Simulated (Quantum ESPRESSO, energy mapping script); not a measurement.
**VCl2O monolayer: exchange couplings from total energies**

How strongly do the moments of VCl2O monolayer couple under LDA+U (1.6 eV), QE, GBRV? The plan is to run several orders and fit a Heisenberg model.

Program: Quantum ESPRESSO 7.5. Level of theory: LDA with U = 1.6 eV on V d, ortho-atomic projectors; plane waves, U on orthogonalised atomic orbitals unless named otherwise, collinear spin, no spin–orbit coupling. Results are calculated unless marked as measured.

## (1) Set-up

The cell holds 4 atoms: 1 V, 2 Cl and 1 O. Cell: a = 3.642 Å, b = 3.518 Å, c = 18.329 Å, α = 90.0°, β = 90.0°, γ = 90.0°. It derives from VCl2O. one layer cut from the bulk crystal, unrelaxed, 15 A of vacuum. Vacuum lies along c.

As a file:

```cif
data_structure
_symmetry_space_group_name_H-M 'P 1'
_symmetry_Int_Tables_number 1
_cell_length_a 3.6422
_cell_length_b 3.5179
_cell_length_c 18.3294
_cell_angle_alpha 90.000
_cell_angle_beta 90.000
_cell_angle_gamma 90.000
_cell_volume 234.85
loop_
_atom_site_label
_atom_site_type_symbol
_atom_site_fract_x
_atom_site_fract_y
_atom_site_fract_z
_atom_site_occupancy
V1 V 0.50000 0.00000 0.50000 1
Cl2 Cl 0.50000 0.50000 0.40918 1
Cl3 Cl 0.50000 0.50000 0.59082 1
O4 O 0.00000 0.00000 0.50000 1
```

The cell comes from a database of computed structures, and need not be the one that the compound takes in experiment.

A Hubbard U penalises fractional filling of the shell. It raises the cost of virtual hops to the neighbours, so couplings that rest on such hops usually weaken. These runs use Quantum ESPRESSO.

## (2) Probe run

One run in the crystal's own cell, under PBE with U = 2.4 eV on V d, ortho-atomic projectors, Quantum ESPRESSO with GBRV potentials, shows which elements keep a moment. Transition or f elements with 0.3 μB or more enter the spin model; moments induced on other atoms do not.

pw.in reads:

```
&control
  calculation = 'scf'
  prefix = 'pw'
  outdir = './tmp/'
  pseudo_dir = './pseudo/'
  verbosity = 'low'
/
&system
  ibrav = 0
  nat = 4
  ntyp = 3
  ecutwfc = 45
  ecutrho = 360
  nbnd = 26
  occupations = 'smearing'
  smearing = 'fd'
  degauss = 0.00367493
  nspin = 2
  starting_magnetization(1) = 0.1538
/
&electrons
  conv_thr = 1.0e-08
  electron_maxstep = 120
  mixing_beta = 0.3
  mixing_mode = 'plain'
/
ATOMIC_SPECIES
  V 50.9415 V.upf
  Cl 35.4500 Cl.upf
  O 15.9990 O.upf
CELL_PARAMETERS angstrom
  3.64216000 0.00000000 0.00000000
  0.00000000 3.51788800 0.00000000
  0.00000000 0.00000000 18.32939500
ATOMIC_POSITIONS crystal
  V 0.50000000 0.00000000 0.50000000
  Cl 0.50000000 0.50000000 0.40917900
  Cl 0.50000000 0.50000000 0.59082100
  O 0.00000000 0.00000000 0.50000000
K_POINTS automatic
  7 7 1 0 0 0
HUBBARD {ortho-atomic}
U V-3d 2.4
```

Launch:

```
> OMP_NUM_THREADS=1 mpirun -n 4 pw.x -nk 4 -in pw.in > pw.out
```

The log of the run:

```text
Program PWSCF v.7.5 starts
[...]
unit-cell volume          =    1584.8412 (a.u.)^3
     number of atoms/cell      =            4
[...]
number of electrons       =        33.00
     number of Kohn-Sham states=           26
     kinetic-energy cutoff     =      45.0000  Ry
     charge density cutoff     =     360.0000  Ry
     scf convergence threshold =      1.0E-08
[...]
Exchange-correlation= SLA  PW   PBE  PBE
[...]
Hubbard projectors: ortho-atomic
     Hubbard parameters of DFT+U (Dudarev formulation) in eV:
[...]
atomic species   magnetization
[...]
8 Sym. Ops., with inversion, found
[...]
number of k points=    16  Fermi-Dirac smearing, width (Ry)=  0.0037
[...]
Number of occupied Hubbard levels =    3.0000
     Atomic wfc used for Hubbard projectors are orthogonalized
[...]
iteration #  1     ecut=    45.00 Ry     beta= 0.30
[...]
Number of occupied Hubbard levels =    2.4409
[...]
total energy              =    -243.80722013 Ry
     estimated scf accuracy    <       1.12706281 Ry
     total magnetization       =     1.00 Bohr mag/cell
     absolute magnetization    =     1.54 Bohr mag/cell
     iteration #  2     ecut=    45.00 Ry     beta= 0.30
[...]
total energy              =    -243.93108519 Ry
     estimated scf accuracy    <       1.07449921 Ry
     total magnetization       =     1.11 Bohr mag/cell
     absolute magnetization    =     2.50 Bohr mag/cell
     iteration #  3     ecut=    45.00 Ry     beta= 0.30
[...]
total energy              =    -244.10197262 Ry
     estimated scf accuracy    <       0.14725850 Ry
     total magnetization       =     1.00 Bohr mag/cell
     absolute magnetization    =     1.64 Bohr mag/cell
[...]
total energy              =    -244.12987669 Ry
[...]
iteration # 14     ecut=    45.00 Ry     beta= 0.30
[...]
total energy              =    -244.12987678 Ry
     estimated scf accuracy    <       0.00000002 Ry
     total magnetization       =     1.00 Bohr mag/cell
     absolute magnetization    =     1.48 Bohr mag/cell
     iteration # 15     ecut=    45.00 Ry     beta= 0.30
[...]
Magnetic moment per site  (integrated on atomic sphere of radius R)
     atom   1 (R=0.206)  charge=  9.2060  magn=  0.8619
     atom   2 (R=0.274)  charge=  5.2901  magn= -0.0309
     atom   3 (R=0.274)  charge=  5.2901  magn= -0.0309
     atom   4 (R=0.206)  charge=  5.0390  magn= -0.1353
     End of self-consistent calculation
     =================== HUBBARD OCCUPATIONS ===================
     ------------------------ ATOM    1 ------------------------
     Tr[ns(  1)] (up, down, total) =   2.27024  1.04415  3.31439
     Atomic magnetic moment for atom   1 =   1.22609
     SPIN  1
     eigenvalues:
       0.288  0.295  0.321  0.374  0.992
     eigenvectors (columns):
       0.000  0.000 -0.000 -0.492  0.871
       1.000 -0.000  0.000  0.000 -0.000
[...]
occupation matrix ns (before diag.):
[...]
SPIN  2
     eigenvalues:
[...]
eigenvectors (columns):
[...]
occupation matrix ns (before diag.):
[...]
-0.109  0.000  0.000  0.260 -0.000
       0.000  0.000  0.000 -0.000  0.200
     Number of occupied Hubbard levels =    3.3144
 ------ SPIN UP ------------
          k = 0.0000 0.0000 0.0000 (  8085 PWs)   bands (ev):
   -68.9307 -42.8463 -42.6589 -42.6415 -20.9507 -17.6939 -17.3953  -7.7470
    -6.3396  -6.2356  -5.8072  -5.7630  -4.8848  -4.7656  -4.6307  -4.1272
    -4.0650  -2.9170  -2.2684  -0.9642  -0.7496   2.7878   3.1337   3.5852
     4.6793   5.0190
          k = 0.0000 0.1479 0.0000 (  8084 PWs)   bands (ev):
[...]
5.0943   5.3624
          k = 0.0000 0.2958 0.0000 (  8104 PWs)   bands (ev):
[...]
5.8055   6.1137
[...]
------ SPIN DOWN ----------
[...]
k = 0.4286 0.2958 0.0000 (  8060 PWs)   bands (ev):
[...]
6.2930   6.6062
          k = 0.4286 0.4437 0.0000 (  8072 PWs)   bands (ev):
[...]
-7.7220  -7.1508  -6.7788  -6.3251  -6.1354  -5.6089  -5.2371  -4.4080
    -0.1385  -0.0879  -0.0338   0.0244   1.6787   4.8530   5.9102   6.3428
     7.0329   7.1815
     the Fermi energy is    -3.4131 ev
!    total energy              =    -244.12987680 Ry
     estimated scf accuracy    <          5.9E-09 Ry
     smearing contrib. (-TS)   =      -0.00000064 Ry
     internal energy E=F+TS    =    -244.12987617 Ry
     The total energy is F=E-TS. E is the sum of the following terms:
     one-electron contribution =   -1154.77224261 Ry
     hartree contribution      =     578.57901302 Ry
     xc contribution           =     -45.59053144 Ry
     ewald contribution        =     377.50746742 Ry
     Hubbard energy            =       0.14641744 Ry
     total magnetization       =     1.00 Bohr mag/cell
     absolute magnetization    =     1.48 Bohr mag/cell
     convergence has been achieved in  15 iterations
=------------------------------------------------------------------------------=
   JOB DONE.
=------------------------------------------------------------------------------=
```

Run time: 50 s. Hardware: 4 MPI ranks of Arm Neoverse V2, shared host; peak memory 1.3 GiB; 3.3 min of CPU time.

Spin moment in the sphere by atom:

| atom | spin moment in the sphere (μB) |
| --- | --- |
| V1 | 0.862 |
| Cl2 | -0.031 |
| Cl3 | -0.031 |
| O4 | -0.135 |

The run ends ferromagnetic; V carries the moments.

## (3) Order 1: parallel, cell A of 8 atoms

The parallel order is the zero of energy for this cell and mesh.

The potential files are GBRV's for LDA; pw.x takes the functional from them.

pw.in reads:

```
&control
  calculation = 'scf'
  prefix = 'pw'
  outdir = './tmp/'
  pseudo_dir = './pseudo/'
  verbosity = 'low'
/
&system
  ibrav = 0
  nat = 8
  ntyp = 3
  ecutwfc = 45
  ecutrho = 360
  nbnd = 48
  occupations = 'smearing'
  smearing = 'fd'
  degauss = 0.00367493
  nspin = 2
  starting_magnetization(1) = 0.1538
/
&electrons
  conv_thr = 2.0e-08
  electron_maxstep = 120
  mixing_beta = 0.3
  mixing_mode = 'plain'
/
ATOMIC_SPECIES
  V 50.9415 V.upf
  Cl 35.4500 Cl.upf
  O 15.9990 O.upf
CELL_PARAMETERS angstrom
  3.64216000 3.51788800 0.00000000
  0.00000000 7.03577600 0.00000000
  0.00000000 0.00000000 18.32939500
ATOMIC_POSITIONS crystal
  V 0.50000000 0.75000000 0.50000000
  V 0.50000000 0.25000000 0.50000000
  Cl 0.50000000 0.00000000 0.40917900
  Cl 0.50000000 0.50000000 0.40917900
  Cl 0.50000000 0.00000000 0.59082100
  Cl 0.50000000 0.50000000 0.59082100
  O 0.00000000 0.00000000 0.50000000
  O 0.00000000 0.50000000 0.50000000
K_POINTS automatic
  7 7 1 0 0 0
HUBBARD {ortho-atomic}
U V-3d 1.6
```

The log of the run:

```text
[banner, memory and clock lines left out]
Program PWSCF v.7.5 starts
[...]
unit-cell volume          =    3169.6825 (a.u.)^3
     number of atoms/cell      =            8
[...]
number of electrons       =        66.00
     number of Kohn-Sham states=           48
     kinetic-energy cutoff     =      45.0000  Ry
     charge density cutoff     =     360.0000  Ry
     scf convergence threshold =      2.0E-08
[...]
Exchange-correlation= SLA  PZ   NOGX NOGC
[...]
Hubbard projectors: ortho-atomic
     Hubbard parameters of DFT+U (Dudarev formulation) in eV:
[...]
atomic species   magnetization
[...]
8 Sym. Ops., with inversion, found
[...]
number of k points=    16  Fermi-Dirac smearing, width (Ry)=  0.0037
[...]
Number of occupied Hubbard levels =    6.0000
     Atomic wfc used for Hubbard projectors are orthogonalized
[...]
iteration #  1     ecut=    45.00 Ry     beta= 0.30
[...]
Number of occupied Hubbard levels =    5.0422
[...]
total energy              =    -487.69706221 Ry
     estimated scf accuracy    <       2.08795970 Ry
     total magnetization       =     2.00 Bohr mag/cell
     absolute magnetization    =     2.85 Bohr mag/cell
     iteration #  2     ecut=    45.00 Ry     beta= 0.30
[...]
total energy              =    -487.88806135 Ry
     estimated scf accuracy    <       2.27721848 Ry
     total magnetization       =     2.15 Bohr mag/cell
     absolute magnetization    =     4.45 Bohr mag/cell
     iteration #  3     ecut=    45.00 Ry     beta= 0.30
[...]
total energy              =    -488.23743608 Ry
     estimated scf accuracy    <       0.27075331 Ry
     total magnetization       =     2.00 Bohr mag/cell
     absolute magnetization    =     2.96 Bohr mag/cell
     iteration #  4     ecut=    45.00 Ry     beta= 0.30
[...]
total energy              =    -488.25691657 Ry
     estimated scf accuracy    <       0.06015518 Ry
     total magnetization       =     2.00 Bohr mag/cell
     absolute magnetization    =     3.17 Bohr mag/cell
     iteration #  5     ecut=    45.00 Ry     beta= 0.30
[...]
total energy              =    -488.26477969 Ry
     estimated scf accuracy    <       0.03448543 Ry
     total magnetization       =     2.00 Bohr mag/cell
     absolute magnetization    =     3.25 Bohr mag/cell
     iteration #  6     ecut=    45.00 Ry     beta= 0.30
[...]
total energy              =    -488.27235524 Ry
     estimated scf accuracy    <       0.00683370 Ry
     total magnetization       =     2.00 Bohr mag/cell
     absolute magnetization    =     3.01 Bohr mag/cell
     iteration #  7     ecut=    45.00 Ry     beta= 0.30
[...]
total energy              =    -488.27173480 Ry
     estimated scf accuracy    <       0.00534672 Ry
     total magnetization       =     2.00 Bohr mag/cell
     absolute magnetization    =     2.93 Bohr mag/cell
     iteration #  8     ecut=    45.00 Ry     beta= 0.30
[...]
total energy              =    -488.27228379 Ry
     estimated scf accuracy    <       0.00019168 Ry
     total magnetization       =     2.00 Bohr mag/cell
     absolute magnetization    =     2.93 Bohr mag/cell
     iteration #  9     ecut=    45.00 Ry     beta= 0.30
[...]
total energy              =    -488.27240996 Ry
     estimated scf accuracy    <       0.00004827 Ry
     total magnetization       =     2.00 Bohr mag/cell
     absolute magnetization    =     2.85 Bohr mag/cell
     iteration # 10     ecut=    45.00 Ry     beta= 0.30
[...]
total energy              =    -488.27242885 Ry
     estimated scf accuracy    <       0.00015983 Ry
     total magnetization       =     2.00 Bohr mag/cell
     absolute magnetization    =     2.83 Bohr mag/cell
     iteration # 11     ecut=    45.00 Ry     beta= 0.30
[...]
total energy              =    -488.27243505 Ry
     estimated scf accuracy    <       0.00002241 Ry
     total magnetization       =     2.00 Bohr mag/cell
     absolute magnetization    =     2.81 Bohr mag/cell
     iteration # 12     ecut=    45.00 Ry     beta= 0.30
[...]
total energy              =    -488.27244281 Ry
     estimated scf accuracy    <       0.00000387 Ry
     total magnetization       =     2.00 Bohr mag/cell
     absolute magnetization    =     2.80 Bohr mag/cell
     iteration # 13     ecut=    45.00 Ry     beta= 0.30
[...]
total energy              =    -488.27244309 Ry
     estimated scf accuracy    <       0.00000069 Ry
     total magnetization       =     2.00 Bohr mag/cell
     absolute magnetization    =     2.80 Bohr mag/cell
     iteration # 14     ecut=    45.00 Ry     beta= 0.30
[...]
total energy              =    -488.27244331 Ry
[...]
Tr[ns(  1)] (up, down, total) =   2.28252  1.09715  3.37968
     Atomic magnetic moment for atom   1 =   1.18537
     SPIN  1
     eigenvalues:
       0.292  0.297  0.333  0.372  0.989
     eigenvectors (columns):
      -0.000 -0.000  0.000 -0.493 -0.870
      -1.000  0.000 -0.000  0.000  0.000
      -0.000 -0.000  1.000  0.000 -0.000
       0.000  0.000 -0.000  0.870 -0.493
       0.000  1.000  0.000 -0.000  0.000
     occupation matrix ns (before diag.):
       0.839 -0.000 -0.000  0.265  0.000
      -0.000  0.292 -0.000  0.000  0.000
      -0.000 -0.000  0.333  0.000  0.000
       0.265  0.000  0.000  0.522 -0.000
[...]
SPIN  2
     eigenvalues:
[...]
eigenvectors (columns):
[...]
occupation matrix ns (before diag.):
[...]
------------------------ ATOM    2 ------------------------
     Tr[ns(  2)] (up, down, total) =   2.28252  1.09715  3.37968
     Atomic magnetic moment for atom   2 =   1.18537
     SPIN  1
     eigenvalues:
[...]
eigenvectors (columns):
[...]
occupation matrix ns (before diag.):
[...]
SPIN  2
     eigenvalues:
[...]
eigenvectors (columns):
[...]
occupation matrix ns (before diag.):
       0.129 -0.000 -0.000 -0.105  0.000
      -0.000  0.213 -0.000  0.000  0.000
      -0.000 -0.000  0.273  0.000  0.000
      -0.105  0.000  0.000  0.266 -0.000
       0.000  0.000  0.000 -0.000  0.216
     Number of occupied Hubbard levels =    6.7594
 ------ SPIN UP ------------
          k = 0.0000 0.0000 0.0000 ( 16193 PWs)   bands (ev):
   -68.2678 -68.2656 -42.6533 -42.6049 -42.3065 -42.2935 -42.2849 -42.2777
   -20.9276 -19.7954 -17.8146 -17.5197 -17.3322 -17.2529  -9.6069  -8.2564
    -7.7940  -7.7352  -7.0627  -6.6899  -6.6140  -6.4796  -6.3412  -6.0701
    -6.0686  -6.0434  -5.5711  -5.1298  -4.8950  -4.5833  -4.3777  -4.3666
    -4.2689  -3.8769  -3.1884  -2.5066  -1.0737  -1.0478  -0.9326  -0.9324
    -0.8466   0.9004   2.6634   3.0724   3.5038   4.1291   4.4417   4.8353
          k =-0.0993 0.1028 0.0000 ( 16142 PWs)   bands (ev):
   -68.2677 -68.2657 -42.6509 -42.6074 -42.3051 -42.2931 -42.2853 -42.2791
   -20.8764 -19.8566 -17.7962 -17.5053 -17.3647 -17.2647  -9.4603  -8.1559
    -7.7552  -7.6586  -7.1733  -6.6955  -6.6612  -6.6556  -6.4333  -6.1819
    -6.1789  -5.9639  -5.4426  -5.2722  -4.8203  -4.5925  -4.5687  -4.4529
[...]
k =-0.1986 0.2056 0.0000 ( 16135 PWs)   bands (ev):
[...]
k =-0.2979 0.3084 0.0000 ( 16160 PWs)   bands (ev):
[...]
k = 0.1986 0.0000 0.0000 ( 16173 PWs)   bands (ev):
[...]
k = 0.0000 0.2056 0.0000 ( 16162 PWs)   bands (ev):
[...]
k =-0.0993 0.3084 0.0000 ( 16148 PWs)   bands (ev):
[...]
k = 0.4965-0.3084 0.0000 ( 16167 PWs)   bands (ev):
[...]
k = 0.3972-0.2056 0.0000 ( 16163 PWs)   bands (ev):
[...]
k = 0.2979-0.1028 0.0000 ( 16170 PWs)   bands (ev):
[...]
k = 0.3972 0.0000 0.0000 ( 16125 PWs)   bands (ev):
[...]
k = 0.6951-0.3084 0.0000 ( 16150 PWs)   bands (ev):
[...]
k = 0.5958-0.2056 0.0000 ( 16155 PWs)   bands (ev):
[...]
k = 0.4965-0.1028 0.0000 ( 16153 PWs)   bands (ev):
[...]
k = 0.5958 0.0000 0.0000 ( 16170 PWs)   bands (ev):
[...]
k = 0.6951-0.1028 0.0000 ( 16156 PWs)   bands (ev):
[...]
------ SPIN DOWN ----------
          k = 0.0000 0.0000 0.0000 ( 16193 PWs)   bands (ev):
[...]
k =-0.0993 0.1028 0.0000 ( 16142 PWs)   bands (ev):
[...]
k =-0.1986 0.2056 0.0000 ( 16135 PWs)   bands (ev):
[...]
k =-0.2979 0.3084 0.0000 ( 16160 PWs)   bands (ev):
[...]
k = 0.1986 0.0000 0.0000 ( 16173 PWs)   bands (ev):
[...]
k = 0.0000 0.2056 0.0000 ( 16162 PWs)   bands (ev):
[...]
k =-0.0993 0.3084 0.0000 ( 16148 PWs)   bands (ev):
[...]
k = 0.4965-0.3084 0.0000 ( 16167 PWs)   bands (ev):
[...]
k = 0.3972-0.2056 0.0000 ( 16163 PWs)   bands (ev):
[...]
k = 0.2979-0.1028 0.0000 ( 16170 PWs)   bands (ev):
[...]
k = 0.3972 0.0000 0.0000 ( 16125 PWs)   bands (ev):
[...]
k = 0.6951-0.3084 0.0000 ( 16150 PWs)   bands (ev):
[...]
k = 0.5958-0.2056 0.0000 ( 16155 PWs)   bands (ev):
[...]
k = 0.4965-0.1028 0.0000 ( 16153 PWs)   bands (ev):
[...]
k = 0.5958 0.0000 0.0000 ( 16170 PWs)   bands (ev):
[...]
k = 0.6951-0.1028 0.0000 ( 16156 PWs)   bands (ev):
[...]
-20.9268 -20.0444 -17.7482 -17.5415 -17.4164 -17.3415  -9.4594  -7.8275
    -7.6324  -7.4873  -7.3071  -7.1395  -6.8369  -6.3143  -6.1663  -6.0234
    -5.9240  -5.3113  -5.1785  -5.0319  -4.9915  -4.7966  -4.7041  -4.3918
    -2.4275  -1.9170  -1.5845  -1.0697  -0.4204  -0.3257  -0.2831  -0.2138
    -0.1858   1.5212   4.3886   4.5901   4.9050   5.1674   5.2805   5.4863
     the Fermi energy is    -3.4250 ev
!    total energy              =    -488.27244329 Ry
     estimated scf accuracy    <       0.00000001 Ry
     smearing contrib. (-TS)   =      -0.00008086 Ry
     internal energy E=F+TS    =    -488.27236244 Ry
     The total energy is F=E-TS. E is the sum of the following terms:
     one-electron contribution =   -2310.66897012 Ry
     hartree contribution      =    1157.30365097 Ry
     xc contribution           =     -90.12226520 Ry
     ewald contribution        =     755.01493484 Ry
     Hubbard energy            =       0.20028708 Ry
     total magnetization       =     2.00 Bohr mag/cell
     absolute magnetization    =     2.79 Bohr mag/cell
     convergence has been achieved in  15 iterations
```

It took 3.3 min on 4 MPI ranks; peak memory 2.8 GiB; 13 min of CPU time.

Spin moment in the sphere by atom:

| atom | spin moment in the sphere (μB) |
| --- | --- |
| V1 | 0.831 |
| V2 | 0.831 |
| Cl3 | -0.024 |
| Cl4 | -0.024 |
| Cl5 | -0.024 |
| Cl6 | -0.024 |
| O7 | -0.112 |
| O8 | -0.112 |

The run ends ferromagnetic.

(Part 1 of 2 ends here.)

[Logs and program files are shortened in this print: banners, set-up blocks, solver, clock and traceback lines can be left out without a mark of their own.]

[Logs are printed without paths, hosts, clocks, repeated set-up lines and the standing remarks that a program may print on its own settings, such as how far it seeks lower states.]

[Hosts, paths, dates, database ids (printed as entryN), source tags and the programs' standing remarks are cut or masked in the printed files.]

[Where a cell is said to come from a database of computed structures, the database is the Materials Project.]
